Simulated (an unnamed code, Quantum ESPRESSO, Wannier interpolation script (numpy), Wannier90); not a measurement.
# Do two codes agree on the Hall response of MnPd?, part 2 of 2

Aim: run one cell of MnPd through two programs and see how far the Hall conductivities agree.

unnamed code, and Quantum ESPRESSO with Wannier90; PBE, plane waves, spinors with spin–orbit coupling; Wannier interpolation.

So far. Step 4 (Berry-phase sums): On the meshes from coarse to fine the spin Hall component z:xy at 100 K reads 30, 13 and -2 (hbar/e) S/cm. The value is small, and the last step changes it by about 15. Step 5 (The state with spin–orbit coupling, Quantum ESPRESSO): The run ends ferromagnetic, in the typed pattern.

In doubt: a PseudoDojo file used here is known to give poor structures and forces (steps 8, 9), which bears on pressures, cells, forces and phonons.

**8. Wannier90**

Level of this step: PBE plane-wave DFT on spinors with spin-orbit coupling, PseudoDojo norm-conserving fully relativistic potentials; Wannier functions (Wannier90).

The subspace is chosen for smoothness across the zone with the frozen states kept; with no localisation steps the functions are the projections of the trial orbitals on that subspace.

Input file w.win:

```
num_wann = 36
num_bands = 74
exclude_bands = 1-16
dis_win_max = 61.93
dis_froz_max = 20.51
dis_num_iter = 100
dis_conv_tol = 1e-7
dis_mix_ratio = 0.8
num_iter = 0
conv_tol = 1e-6
conv_window = 4
num_print_cycles = 50
guiding_centres = true
spinors = true
spn_formatted = true
write_u_matrices = true
begin projections
f=0.000000,0.000000,0.000000:s;p;d
f=0.500000,0.500000,0.500000:s;p;d
end projections
begin unit_cell_cart
ang
 2.87700000 0.00000000 0.00000000
 0.00000000 2.87700000 0.00000000
 0.00000000 0.00000000 3.58500000
end unit_cell_cart
begin atoms_frac
Mn 0.00000000 0.00000000 0.00000000
Pd 0.50000000 0.50000000 0.50000000
end atoms_frac
mp_grid = 5 5 4
begin kpoints
 0.0000000000 0.0000000000 0.0000000000
 0.0000000000 0.0000000000 0.2500000000
 0.0000000000 0.0000000000 0.5000000000
 ... (the rest of the uniform mesh)
end kpoints
```

Launch:

```console
OMP_NUM_THREADS=1 mpirun -n 2 wannier90.x w > wannier90.out
```

Log:

```text
[excerpt: banners, tables of k-points and intermediate centres left out]
                                    SYSTEM
                                    ------
                              Lattice Vectors (Ang)
                    a_1     2.877000   0.000000   0.000000
                    a_2     0.000000   2.877000   0.000000
                    a_3     0.000000   0.000000   3.585000
                   Unit Cell Volume:      29.67351  (Ang^3)
                        Reciprocal-Space Vectors (Ang^-1)
                    b_1     2.183936   0.000000   0.000000
[...]
 All done: wannier90 exiting
```

Read from the output:

```yaml
gauge_invariant_spread: 23.87 Å²
diagonal_spread: 4.44e-5 Å²
off_diagonal_spread: 18.16 Å²
total_spread: 42.03 Å²
```

Interpolated by postw90 (geninterp) along a path through the zone, the model misses the run's bands near the Fermi energy by 18 meV r.m.s. (78 meV at most).

**9. Berry-phase sums**

The same sums are made on Wannier90's model.

A script takes Wannier90's subspace and gauge as they are, with no iterations of its own, and reads the exact spin matrices. Pairs of states closer than 0.02 eV are damped in the spin and orbital sums (the key broadening serves the optics alone). Meshes are rounded to multiples of the Wannier mesh, and the results are averaged over the point group, which imposes its zeros and equalities. The key l_leaves_out drops the listed p shells from the orbital operator. Vectors are given as (σ_yz, σ_zx, σ_xy). The axis is that of the majority spin, which the programs print as a positive magnetization (up less down electrons); the magnetic moment of electrons points against their spin, so papers that count along it give the other sign.

Input file berry.in:

```
seed = w
model = wannier90
reduce_mesh = true
fermi_energy = 17.50577
temperature = 100
threads = 2
electrons = 17
moments = 0.000 0.000 3.942  -0.000 0.000 0.348
meshes = 20 20 16  40 40 32  60 60 48
outer_window = 9.31 61.93
frozen_window = 9.31 20.51
l_leaves_out = 2 5  # p shells of the metals
broadening = 0.2
plane = -0.5 -0.5 -0.0  1 0 0  0 1 0
plane_points = 61
node_window = 0.2
node_mesh = 14
```

Launch:

```console
python berry.py berry.in
```

Log:

```text
Wannier interpolation of Berry-phase quantities

 bands 74, functions 36, k-points 100 (5 5 4), neighbours 6
 states in the outer window: 69 to 73; frozen: 20 to 24
 subspace: Omega_I = 23.8729 A^2 [...]; least singular value of the projections 2.01e-01; [...]; share on the trial orbitals 0.9923
 total spread 42.0313 A^2
   n      centre (A)                     spread (A^2)
   1    0.0000    0.0000    0.0000     1.6664
   2    0.0000    0.0000    0.0000     1.7305
   3    0.0000    0.0000    0.0000     1.7149
   4    0.0000    0.0000    0.0000     1.7985
   5    0.0000    0.0000    0.0000     1.6321
   6    0.0000    0.0000    0.0000     1.7189
[...]
sums are averaged over 16 operations of the point group (8 with time reversal)
 Fermi level of the model for 17 electrons at 100 K: 17.5076 eV (+2 meV from the typed one)
 model ready after 7 s

 anomalous Hall conductivity at the Fermi level (S/cm)
   mesh            T = 0: yz          zx          xy    |  T: yz          zx          xy       seconds   points summed
   20   20   16          0.0         0.0      -254.1  |         0.0         0.0      -304.0       7.8      6400
   40   40   32          0.0         0.0      -283.8  |         0.0         0.0      -246.8       9.3      7500
   60   60   48          0.0         0.0      -201.5  |         0.0         0.0      -261.3      32.0     19600
 mesh 20 20 16: spin Hall z:xy x:yz y:zx      26.4     -11.5     -39.7; orbital     720.0     728.7    1150.3; Nernst   0.000   0.000  -0.732
 mesh 40 40 32: spin Hall z:xy x:yz y:zx     -11.0      98.0      40.5; orbital     717.8     806.8    1247.8; Nernst   0.000   0.000  -0.402
 mesh 60 60 48: spin Hall z:xy x:yz y:zx       4.4     195.7      12.1; orbital     714.9     700.1    1129.1; Nernst   0.000   0.000  -1.308
 largest part removed by the averaging on the shifted mesh 20 20 16 (noise of model and mesh): ahc 6, shc 52, ohc 42

 at the Fermi level, T = 100 K: states below 17.004, density of states 0.844 /eV a cell
 anomalous Nernst conductivity yz zx xy (A/(m K)):     0.000     0.000    -1.308
 plasma energies xx yy zz (eV):    5.499    5.499    7.367
 spin moment of the model (muB):    0.000    0.000    4.382
 orbital moment about the atoms (muB):   0.0000   0.0000   0.0518
 spin Hall conductivity ((hbar/e) S/cm); rows current, columns field
   x         0.0        0.0        0.0
             0.0        0.0      195.7
             0.0      -12.1        0.0
   y         0.0        0.0     -195.7
             0.0        0.0        0.0
            12.1        0.0        0.0
   z         0.0        4.4        0.0
            -4.4        0.0        0.0
             0.0        0.0        0.0
 orbital (atom-centred) Hall conductivity ((hbar/e) S/cm); rows current, columns field
   x         0.0        0.0        0.0
             0.0        0.0      700.1
             0.0    -1129.1        0.0
   y         0.0        0.0     -700.1
             0.0        0.0        0.0
          1129.1        0.0        0.0
   z         0.0      714.9        0.0
          -714.9        0.0        0.0
             0.0        0.0        0.0
[...]
curvature map on 61 x 61 points: largest |Omega| x y z (A^2)        0.0        0.0        1.8

 touching points of neighbouring bands within 0.2 eV: 8 found (5 s; the search isn't exhaustive)
    k (fractional)              lower band  E-EF (eV)  Chern number
   0.4495  -0.3619   0.0000       16       0.115 line or unresolved
  -0.3619   0.4495   0.0000       16       0.115 line or unresolved
   0.5000   0.0000  -0.4183       17       0.002       -1
   0.0000   0.5000  -0.4183       17       0.002       -1
   0.0000  -0.5000   0.4183       17       0.002       +1
  -0.5000   0.0000   0.4183       17       0.002       +1
  -0.0312  -0.4517   0.5000       17      -0.177 line or unresolved
  -0.4517  -0.0312   0.5000       17      -0.177 line or unresolved

 done after 67 s
```

It took 68 s on 2 threads; peak memory 0.45 GiB.

The model follows the run's bands within 1.5 eV of the Fermi energy to 18 meV r.m.s. and 78 meV at worst, inside the 50 and 400 meV that were set as limits.

On the meshes from coarse to fine the Hall conductivity along the spin axis at 100 K reads -304, -247 and -261 S/cm. The last step changes it by about 6 %.

On the meshes from coarse to fine the spin Hall component z:xy at 100 K reads 26, -11 and 4 (hbar/e) S/cm. The value is small, and the last step changes it by about 15.

**10. Side by side**

Potentials: norm-conserving in the unnamed code, norm-conserving in Quantum ESPRESSO (the same PseudoDojo files). Cutoffs 1040 and 1115.7 eV, self-consistent meshes 7×7×6 and 7×7×6, smearing 0.05 and 0.05 eV.

```csv
quantity,unnamed code,Quantum ESPRESSO
Hall conductivity along the spin axis (S/cm),-295,-261
spin Hall conductivity ((hbar/e) S/cm),-2,4
"miss along the path near the Fermi energy, r.m.s. (eV)",0.01706,0.0185
```

The runs together. Anomalous Hall conductivity against shift of the Fermi energy, zero at the neutral filling:

```csv
shift of the Fermi energy (eV),unnamed code (S/cm),Quantum ESPRESSO (S/cm)
-1.50,-1077,-1098
-1.40,-667,-2528
-1.35,-2654,-3090
-1.25,-2991,-2986
-1.20,-2400,-2458
-1.10,-1504,-1559
-1.00,-1429,-1507
-0.95,-1275,-1225
-0.85,-910,-15.1
-0.75,-194,-330
-0.70,-288,-287
-0.60,-188,-225
-0.55,-269,-308
-0.45,-250,-142
-0.35,-342,-315
-0.30,-342,-314
-0.20,-333,-259
-0.10,-337,-359
-0.05,-824,-468
0.00,-296,-261
0.05,-118,-102
0.10,-302,-236
0.20,-458,-273
0.30,-335,-354
0.35,-397,-422
0.45,-449,-399
0.55,-593,-462
0.60,-612,-629
0.70,-554,-544
0.75,-389,-537
0.85,620,454
0.95,-141,-212
1.00,-302,-251
1.10,-562,-403
1.20,-135,-90.6
1.25,-77.5,-197
1.35,-126,-156
1.40,-452,-135
1.50,-261,-240
```

**11. Size in conductance quanta**

The volume an atom is 14.84 Å³, and its cube root, d = 2.46 Å, serves as a length scale. One conductance quantum over that length gives (e²/h)/d = 3.874×10⁻⁵ S / 2.46×10⁻⁸ cm = 1575 S/cm. The computed -261 S/cm is -0.17 of that. For a sample with a resistivity of 50 μΩ cm (σ = 2×10⁴ S/cm, a value assumed for the example) the Hall angle would be -261/20000 = -1.3 %.

**12. Results**

```yaml
hall_conductivity_along_the_spin_axis_dft: -295 S/cm
hall_conductivity_along_the_spin_axis_quantum_espresso: -261 S/cm
spin_hall_conductivity_dft: -2 (hbar/e) S/cm
spin_hall_conductivity_quantum_espresso: 4 (hbar/e) S/cm
```

What this shows: The Hall conductivities, -295 and -261, differ by 12 % of the larger. At the Fermi energy the spin Hall values are small in both programs, -2 and 4. In doubt for the unnamed code: the Hall value (on a common mesh another Wannier model of this state gives 68.3 against -309 for one component) and the spin Hall value (its sign changes between the meshes; on the coarsest mesh the averaging over the point group removed a part that isn't small against it). A shift of the Fermi energy by ±0.1 eV moves the largest component of the unnamed-code model between -824 and -118 S/cm, so doping, disorder or another functional can change it much. The curve is so steep there that the model's miss of 17 meV alone stands for about 120 S/cm. In doubt for Quantum ESPRESSO: the spin Hall value (its sign changes between the meshes; on the coarsest mesh the averaging over the point group removed a part that isn't small against it). Over the scan the two curves (xy) lie furthest apart at a shift of -1.40 eV (-667 against -2528), which is 60 % of the larger curve's peak; it is a single point of the scan and may be an artefact of the mesh. Both models are summed by one script on like meshes, so this tests the states and the Wannier functions, not the sum. The spin operators differ too: projected for the unnamed code, exact for Quantum ESPRESSO. postw90, at 0 K, on coarse meshes and at the typed Fermi energy, gives a Hall vector of (0, 0, -277) S/cm on 15×15×12; sums at 0 K on such meshes scatter, so these are rough checks. The self-consistent runs give net moments of 4.39 and 4.39 μB a cell. In the results only the spin Hall component with the spin along the moments is given; where spin–orbit splittings are small, it also hangs on the damping of close pairs (0.02 eV here). Only the intrinsic part is computed; wherever there are carriers, scattering adds side-jump and skew parts of either sign. The typed magnetic state was kept; it was not shown to be the lowest, and a real sample may order otherwise.

[Logs and program files are shortened in this print: banners, set-up blocks, solver, clock and traceback lines can be left out without a mark of their own.]

[Logs are printed without paths, hosts, clocks, repeated set-up lines and the standing remarks that a program may print on its own settings, such as how far it seeks lower states.]

[Hosts, paths, dates, database ids (printed as entryN), source tags and the programs' standing remarks are cut or masked in the printed files.]

[Where a cell is said to come from a database of computed structures, the database is the Materials Project.]

[Lattice constants of own cells that a recipe calls measured were typed without a cited source.]

[This study's Quantum ESPRESSO runs used version 7.5.]
